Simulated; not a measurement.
## V_O (0) in a 48-atom cell of ThGeO4 (I4_1/amd)

Wanted: the geometry of V_O at charge 0 in ThGeO4 (I4_1/amd), and the states that it brings. We take a cell of 48 host atoms with 1 O taken out.

Program: an electronic-structure code. Level of theory: plane-wave PAW DFT, PBEsol; relaxation and single points of a defect supercell. Results are calculated unless marked as measured.

**1. The starting structure**

The cell holds 47 atoms: 8 Th, 8 Ge and 31 O. Its edges and angles: a = 9.748 Å, b = 9.748 Å, c = 10.235 Å, α = 58.3°, β = 58.3°, γ = 63.3°. It derives from ThGeO4 (space group I4_1/amd). Nearest the centre at fractional (0.319, 0.502, 0.498): Ge15 at 1.76 Å, Th5 at 2.34 Å, Th2 at 2.48 Å, O19 at 2.64 Å, O40 at 2.74 Å, O33 at 2.99 Å, O46 at 2.99 Å, O21 at 3.11 Å.

Known beforehand: the electronic dielectric constant, (3.93, 3.93, 4.27), and the static one, (14.55, 14.55, 13.71), from a response run on this crystal (DFPT, PBEsol) at that run's own cell.

The cell's shortest repeat is 9.7 Å.

**2. Relaxing the atoms, PBEsol**

Random displacements of about 0.05 Å break the site symmetry at the start, so that the relaxation can reach a distorted minimum if there is one. Forces are taken at the zone centre alone.

Contents of q0.relax/input.yaml:

```yaml
crystal:
  lattice:
    - [0.0, 7.23753662, 6.53044721]
    - [7.23753662, 0.0, 6.53044721]
    - [7.23753662, 7.23753662, 0.0]
  atoms:
    - { symbol: Th, position: [0.0, 0.0, 0.5] }
    - { symbol: Th, position: [0.25, 0.25, 0.75] }
    - { symbol: Th, position: [0.5, 0.5, 0.0] }
    - { symbol: Th, position: [0.75, 0.75, 0.25] }
    - { symbol: Th, position: [0.125, 0.625, 0.375] }
    - { symbol: Th, position: [0.375, 0.875, 0.625] }
    - { symbol: Th, position: [0.625, 0.125, 0.875] }
    - { symbol: Th, position: [0.875, 0.375, 0.125] }
    - { symbol: Ge, position: [0.125, 0.625, 0.875] }
    - { symbol: Ge, position: [0.375, 0.875, 0.125] }
    - { symbol: Ge, position: [0.625, 0.125, 0.375] }
    - { symbol: Ge, position: [0.875, 0.375, 0.625] }
    - { symbol: Ge, position: [0.0, 0.0, 0.0] }
    - { symbol: Ge, position: [0.25, 0.25, 0.25] }
    - { symbol: Ge, position: [0.5, 0.5, 0.5] }
    - { symbol: Ge, position: [0.75, 0.75, 0.75] }
    - { symbol: O, position: [0.00179468, 0.81917169, 0.18082831] }
    - { symbol: O, position: [0.25179468, 0.06917169, 0.43082831] }
    - { symbol: O, position: [0.50179468, 0.31917169, 0.68082831] }
    - { symbol: O, position: [0.75179468, 0.56917169, 0.93082831] }
    - { symbol: O, position: [0.12679468, 0.44417169, 0.87320532] }
    - { symbol: O, position: [0.37679468, 0.69417169, 0.12320532] }
    - { symbol: O, position: [0.62679468, 0.94417169, 0.37320532] }
    - { symbol: O, position: [0.87679468, 0.19417169, 0.62320532] }
    - { symbol: O, position: [0.19417169, 0.87679468, 0.30582831] }
    - { symbol: O, position: [0.44417169, 0.12679468, 0.55582831] }
    - { symbol: O, position: [0.69417169, 0.37679468, 0.80582831] }
    - { symbol: O, position: [0.94417169, 0.62679468, 0.05582831] }
    - { symbol: O, position: [0.06917169, 0.25179468, 0.24820532] }
    - { symbol: O, position: [0.31917169, 0.50179468, 0.49820532] }
    - { symbol: O, position: [0.56917169, 0.75179468, 0.74820532] }
    - { symbol: O, position: [0.81917169, 0.00179468, 0.99820532] }
    - { symbol: O, position: [0.24820532, 0.43082831, 0.25179468] }
    - { symbol: O, position: [0.49820532, 0.68082831, 0.50179468] }
    - { symbol: O, position: [0.74820532, 0.93082831, 0.75179468] }
    - { symbol: O, position: [0.99820532, 0.18082831, 0.00179468] }
    - { symbol: O, position: [0.12320532, 0.80582831, 0.69417169] }
    - { symbol: O, position: [0.37320532, 0.05582831, 0.94417169] }
    - { symbol: O, position: [0.62320532, 0.30582831, 0.19417169] }
    - { symbol: O, position: [0.87320532, 0.55582831, 0.44417169] }
    - { symbol: O, position: [0.05582831, 0.37320532, 0.62679468] }
    - { symbol: O, position: [0.30582831, 0.62320532, 0.87679468] }
    - { symbol: O, position: [0.55582831, 0.87320532, 0.12679468] }
    - { symbol: O, position: [0.80582831, 0.12320532, 0.37679468] }
    - { symbol: O, position: [0.18082831, 0.99820532, 0.81917169] }
    - { symbol: O, position: [0.43082831, 0.24820532, 0.06917169] }
    - { symbol: O, position: [0.68082831, 0.49820532, 0.31917169] }
    - { symbol: O, position: [0.93082831, 0.74820532, 0.56917169] }
  supercell: [1, 1, 1]
  defects: [{ vacancy: 29 }]
basis:
  ecutwfc: 420
  xc_grid: 2
hamiltonian:
  xc: pbesol
kpoints:
  mp_grid: { grid: [1, 1, 1] }
scf:
  occupations: { method: fixed }
  max_iter: 60
output:
  forces: true
  charged_corrections:
    epsilon: [3.93, 3.93, 4.27]
    static_epsilon: [14.55, 14.55, 13.71]
relax:
  f_tol: 0.02
  max_steps: 80
  random_displacement: { amplitude: 0.05, seed: 6470 }
checkpoint:
  write: "../q0.relax.run"
  compress: false
  write_wavefunctions: true
  write_every: 100000
```

On the command line:

```sh
$ dft run input.yaml --threads 4 --pin off --max-ram 7536MiB --backend cpu --events-out ev --progress --plain --runs-dir out
```

Numbers of over 12 decimals in the logs are rounded to 6 here.

The log of the run:

```text
[... repeated set-up lines and file paths are left out, and long positions are rounded to six places ...]
Engine: dft, aarch64-unknown-linux-gnu
Pseudopotentials: kind: paw
Pseudopotential: Th, paw, valence charge 12, recommended cutoff 420 eV (normal), Th.paw
Pseudopotential: Ge, paw, valence charge 14, recommended cutoff 420 eV (normal), Ge.paw
Pseudopotential: O, paw, valence charge 6, recommended cutoff 420 eV (normal), O.paw
Functional definition: PBEsol
  exchange = pbesol_x
  correlation = pbesol_c
Crystal: 47 atoms, lattice volume = 684.155 Å³
Basis set: ecut = 420 eV, 13357 PW (Γ), exchange–correlation on 144×144×144 points (8 copies of the dense FFT grid, shifted against one another)
Bands: 244, of which v1, the nominal top of the filled ones, is band 197 counted from 1 (196 counted from 0)
Symmetry: 1 space group operations
k-points: 1
Non-local potential: Th, projectors of the file, l = 0: 3, l = 1: 2, l = 2: 2, l = 3: 3
Non-local potential: Ge, projectors of the file, l = 0: 2, l = 1: 2, l = 2: 3, l = 3: 1
Non-local potential: O, projectors of the file, l = 0: 2, l = 1: 2, l = 2: 1
PAW form: soft (Blöchl's): semilocal exchange-correlation on the pseudo side does not see the compensation charge
PAW frozen core: Th, regenerated for the run's functional, and the local potential with it (the file was generated under x = pbe(κ = 0.804, μ = 0.219515), c = pbe(β = 0.066725))
PAW frozen core: Ge, regenerated for the run's functional, and the local potential with it (the file was generated under x = pbe(κ = 0.804, μ = 0.219515), c = pbe(β = 0.066725))
PAW frozen core: O, regenerated for the run's functional, and the local potential with it (the file was generated under x = pbe(κ = 0.804, μ = 0.219515), c = pbe(β = 0.066725))
PAW one-centre angular grid: Th, 590 points (default); XC on 64 Gauss nodes
PAW one-centre angular grid: Ge, 590 points (default); XC on 64 Gauss nodes
PAW one-centre angular grid: O, 110 points (default); XC on 64 Gauss nodes
Initial density: superposition of atomic densities (neutral atoms: chi_scale 0, normalization atom), corrected by the library's trained network
Initial wavefunctions: pseudopotential atomic-orbital guess
Functional: x = pbesol(κ = 0.804, μ = 0.123457), c = pbesol(β = 0.046)
SCF iter   1: F=—  HF=-155914.503885 eV  |F-HF|=—  |Δ(HF+E_count)|=         —  Δρ=1.44e-2  dr2=1.22e0  ethr=1.77e-3  ⟨swp⟩=5.0  Hψ=792  notcnv=0  defer=45
preconditioner: auto → Resta (q_TF=auto, 2.489 Å⁻¹)  ε∞=4.0  [insulator: Δε(μ)=2.194 eV  Ē_g=16.001 eV  n_scr=172 (ndim 8)  ℏωp=27.6 eV  f_vac=0.073  ε∞_Penn≈4.0]
SCF iter   2: F=—  HF=-155914.233932 eV  |F-HF|=—  |Δ(HF+E_count)|=   2.70e-1  Δρ=3.67e-3  dr2=6.10e-2  ethr=3.09e-4  ⟨swp⟩=3.0  Hψ=400  notcnv=0  defer=45
SCF iter   3: F=—  HF=-155914.226999 eV  |F-HF|=—  |Δ(HF+E_count)|=   6.93e-3  Δρ=1.46e-3  dr2=1.30e-2  ethr=1.55e-5  ⟨swp⟩=3.0  Hψ=353  notcnv=0  defer=45
SCF iter   4: F=—  HF=-155914.229603 eV  |F-HF|=—  |Δ(HF+E_count)|=   2.60e-3  Δρ=5.67e-4  dr2=2.08e-3  ethr=3.30e-6  ⟨swp⟩=3.0  Hψ=402  notcnv=0  defer=45
SCF iter   5: F=—  HF=-155914.230265 eV  |F-HF|=—  |Δ(HF+E_count)|=   6.62e-4  Δρ=1.57e-4  dr2=2.02e-4  ethr=5.29e-7  ⟨swp⟩=2.0  Hψ=435  notcnv=0  defer=45
SCF iter   6: F=—  HF=-155914.230335 eV  |F-HF|=—  |Δ(HF+E_count)|=   7.00e-5  Δρ=7.14e-5  dr2=3.27e-5  ethr=5.12e-8  ⟨swp⟩=2.0  Hψ=391  notcnv=0  defer=45
SCF iter   7: F=-155914.230340 eV  HF=-155914.230337 eV  |F-HF|=3.36e-6  |Δ(HF+E_count)|=   1.64e-6  Δρ=2.33e-5  dr2=4.18e-6  ethr=2.54e-9  ⟨swp⟩=5.0  Hψ=772  notcnv=0
SCF 1 converged in 7 iterations: F = -155914.230340 eV  dr2 = 4.18e-6
  greatest PAW one-centre occupation: 0.999 electrons in one spin orbital (limit 2), on the Ge atom at site 11 (counted from 0), in its partial waves of l = 2
relax step   1: F+E_penalty+E_count = -155914.23034005 eV  Δ(F+E_penalty+E_count) = +0.000e0 eV  max|allowed force component| = 3.666e0 eV/Å  Δτ_max = 0.0000 Å  (7 SCF iters, dr2 threshold 1.00e-5 eV, accepted)
[... the SCF cycles and remarks between the steps are left out from here to the last step ...]
relax step   2: F+E_penalty+E_count = -155915.47389471 eV  Δ(F+E_penalty+E_count) = -1.244e0 eV  max|allowed force component| = 2.153e0 eV/Å  Δτ_max = 0.1976 Å  (6 SCF iters, dr2 threshold 1.00e-4 eV, accepted)
relax step   3: F+E_penalty+E_count = -155915.80102242 eV  Δ(F+E_penalty+E_count) = -3.271e-1 eV  max|allowed force component| = 4.951e-1 eV/Å  Δτ_max = 0.2000 Å  (6 SCF iters, dr2 threshold 1.00e-4 eV, accepted)
relax step   4: F+E_penalty+E_count = -155915.94267047 eV  Δ(F+E_penalty+E_count) = -1.416e-1 eV  max|allowed force component| = 2.146e-1 eV/Å  Δτ_max = 0.1891 Å  (7 SCF iters, dr2 threshold 1.53e-5 eV, accepted)
relax step   5: F+E_penalty+E_count = -155915.95581496 eV  Δ(F+E_penalty+E_count) = -1.314e-2 eV  max|allowed force component| = 1.028e-1 eV/Å  Δτ_max = 0.0378 Å  (6 SCF iters, dr2 threshold 2.88e-6 eV, accepted)
relax step   6: F+E_penalty+E_count = -155915.95925708 eV  Δ(F+E_penalty+E_count) = -3.442e-3 eV  max|allowed force component| = 1.710e-2 eV/Å  Δτ_max = 0.0163 Å  (5 SCF iters, dr2 threshold 1.98e-6 eV, accepted)
iter 1 solved again at ethr=4.71e-10 eV; its pass at ethr=3.10e-3 eV (dr2=1.86e-6 eV) is discarded
SCF iter   1: F=—  HF=-155915.959271 eV  |F-HF|=—  |Δ(HF+E_count)|=         —  Δρ=1.71e-5  dr2=1.86e-6  ethr=4.71e-10  ⟨swp⟩=1.0  Hψ=604  notcnv=0  defer=40
SCF iter   2: F=—  HF=-155915.959258 eV  |F-HF|=—  |Δ(HF+E_count)|=   1.32e-5  Δρ=7.20e-6  dr2=4.32e-7  ethr=4.71e-10  ⟨swp⟩=2.0  Hψ=351  notcnv=0  defer=40
SCF iter   3: F=—  HF=-155915.959258 eV  |F-HF|=—  |Δ(HF+E_count)|=   1.41e-7  Δρ=4.24e-6  dr2=1.76e-7  ethr=1.10e-10  ⟨swp⟩=2.0  Hψ=292  notcnv=0  defer=40
SCF iter   4: F=-155915.959258 eV  HF=-155915.959258 eV  |F-HF|=2.00e-8  |Δ(HF+E_count)|=   1.45e-7  Δρ=2.13e-6  dr2=2.71e-8  ethr=2.54e-11  ⟨swp⟩=4.0  Hψ=717  notcnv=0
SCF 7 converged in 4 iterations: F = -155915.959258 eV  dr2 = 2.71e-8
relax step   7: F+E_penalty+E_count = -155915.95925794 eV  Δ(F+E_penalty+E_count) = -8.535e-7 eV  max|allowed force component| = 1.724e-2 eV/Å  Δτ_max = 0.0000 Å  (4 SCF iters, accepted)
NSCF: frozen V_eff on 1 k-points
the band table was solved once a step of the walk had ended and its energy, with any forces and stress, was formed, with the checks that follow a solve (1140 applications of the Hamiltonian). They found nothing against the state; [...]
SCF converged after 4 iterations
Free energy (F): -155915.959258 eV
Harris-Foulkes:  -155915.959258 eV  (|F-HF|=2.00e-8)
Internal energy: -155915.959258 eV  (E = F + TS)
E sigma→0 (E₀):  -155915.959258 eV
Fermi energy:    8.523011 eV
--- Per-component energies (eV) ---
  E_band       = -1584.804920
  E_kinetic    = 8140.041102
  E_local      = -36396.951065  (includes V_loc(G=0)·N_el)
  E_nonlocal   = 6177.319167
  E_hartree    = 14699.447461
  E_xc         = -5952.751807
  E_vxc        = -4846.315888  (∫ρ·V_xc dr)
  E_paw        = -115584.199542  (= ΣΔE_a)
  E_vpaw       = -4057.869471  (= ΣTr[D̂ρ^β])
  E_aug_tail   = 0.076549  (compensation charges beyond the density's cutoff)
  E_ewald      = -27008.477167
  E_core_change = 9.536044  (= ΣΔE_core)
  E_smearing   = -0.000000  (= −TS)
  E_closure    = 0.000000  (closes the sum)
  Σ components = -155915.959258   (vs F -155915.959258, Δ=0.00e0)
--- Forces (eV/Å), atoms counted from 1 ---
  atom   1  Th     0.00303979    -0.00239700     0.00130903
  atom   2  Th     0.00080658     0.01065387     0.00342501
  [... 2 atoms left out ...]
  atom   5  Th    -0.00030207     0.01504267     0.00295167
  [... 9 atoms left out ...]
  atom  15  Ge    -0.00047285    -0.01724415     0.00011632
  [... 3 atoms left out ...]
  atom  19  O     -0.00206094     0.00649312    -0.00824086
  [... 1 atom left out ...]
  atom  21  O     -0.00017780     0.00413027    -0.00742297
  atom  22  O     -0.00080970    -0.00718246    -0.00083530
  [... 2 atoms left out ...]
  atom  25  O      0.00175543    -0.00853305    -0.00015923
  [... 7 atoms left out ...]
  atom  33  O      0.00902014     0.00449835    -0.00610832
  [... 6 atoms left out ...]
  atom  40  O     -0.00044098    -0.00494803    -0.01290161
  [... 5 atoms left out ...]
  atom  46  O     -0.00747075     0.00266748    -0.00634999
  [... 1 atom left out ...]
  max |Σ_I F_I| component: 3.24e-5 eV/Å
--- Band table (eV) ---
  k-point 0: bands = ["-29.0567", "-28.8575", "-28.8458", "-28.8314", [... 236 left out ...] "13.6600", "13.6827", "13.7159", "13.7164"]
--- Relaxed structure (7 steps of the walk, 7 accepted, 0 SCFs on fresh bases) ---
  F+E_penalty+E_count = -155915.95925794 eV   max|allowed force component| = 1.724e-2 eV/Å
  atoms:
    - { symbol: Th, position: [0.000678, 0.001043, 0.500483] }
    - { symbol: Th, position: [0.253057, 0.240155, 0.760009] }
    [... 2 atoms left out ...]
    - { symbol: Th, position: [0.119876, 0.630254, 0.369930] }
    [... 9 atoms left out ...]
    - { symbol: Ge, position: [0.470494, 0.510085, 0.490083] }
    [... 3 atoms left out ...]
    - { symbol: O, position: [0.495867, 0.320225, 0.680079] }
    [... 1 atom left out ...]
    - { symbol: O, position: [0.126124, 0.446500, 0.867952] }
    - { symbol: O, position: [0.377290, 0.689367, 0.129603] }
    [... 2 atoms left out ...]
    - { symbol: O, position: [0.196172, 0.870478, 0.310876] }
    [... 7 atoms left out ...]
    - { symbol: O, position: [0.498091, 0.679734, 0.502204] }
    [... 6 atoms left out ...]
    - { symbol: O, position: [0.066200, 0.378410, 0.621752] }
    [... 5 atoms left out ...]
    - { symbol: O, position: [0.679954, 0.497844, 0.320539] }
    [... 1 atom left out ...]
```

It took 27 s on 4 threads of Arm Neoverse V1, shared host; peak memory 0.97 GiB; 1.7 min of CPU time.

Step by step:

```
step  energy less that of the first step (eV)  largest force component (eV/Å)
   1                                   0.0000                          3.6657
   2                                  -1.2436                          2.1527
   3                                  -1.5707                          0.4951
   4                                  -1.7123                          0.2146
   5                                  -1.7255                          0.1028
   6                                  -1.7289                          0.0171
   7                                  -1.7289                          0.0172
```

The atoms that moved most (Å, from the sites as typed, ahead of the random displacement, the mean shift of all atoms taken out):

```
atom      dx      dy      dz  length
Ge15   0.000  -0.289  -0.125   0.315
 O40   0.000   0.034   0.104   0.109
 Th2   0.000   0.090  -0.042   0.100
 Th4   0.000  -0.004  -0.083   0.083
 Th5   0.000  -0.078   0.003   0.078
Ge12   0.000   0.061   0.046   0.077
 O27  -0.003   0.053   0.045   0.070
 O24   0.003   0.053   0.045   0.070
```

The largest force component ends at 0.0172 eV/Å, within the tolerance of 0.02 eV/Å. The energy fell by 1.73 eV, counted from the randomly displaced start.

The atoms nearest to the centre after the run:

```
atom  distance (Å)
Ge15         1.470
 Th5         2.416
 Th2         2.567
 O19         2.595
 O40         2.630
 O46         2.986
 O33         2.986
 O22         3.056
 O25         3.056
 O26         3.072
 O21         3.073
```

[end of part 1 of 2]

[Logs are printed without paths, hosts, clocks, repeated set-up lines and the standing remarks that a program may print on its own settings, such as how far it seeks lower states.]

[Hosts, paths, dates, database ids (printed as entryN), source tags and the programs' standing remarks are cut or masked in the printed files.]

[A defect's name tells the site on which it was built; relaxed atoms can leave that site.]

[For some hosts the program warned that the k-mesh of the response run may be too coarse for force constants and the static dielectric constant; such warnings are not shown here.]
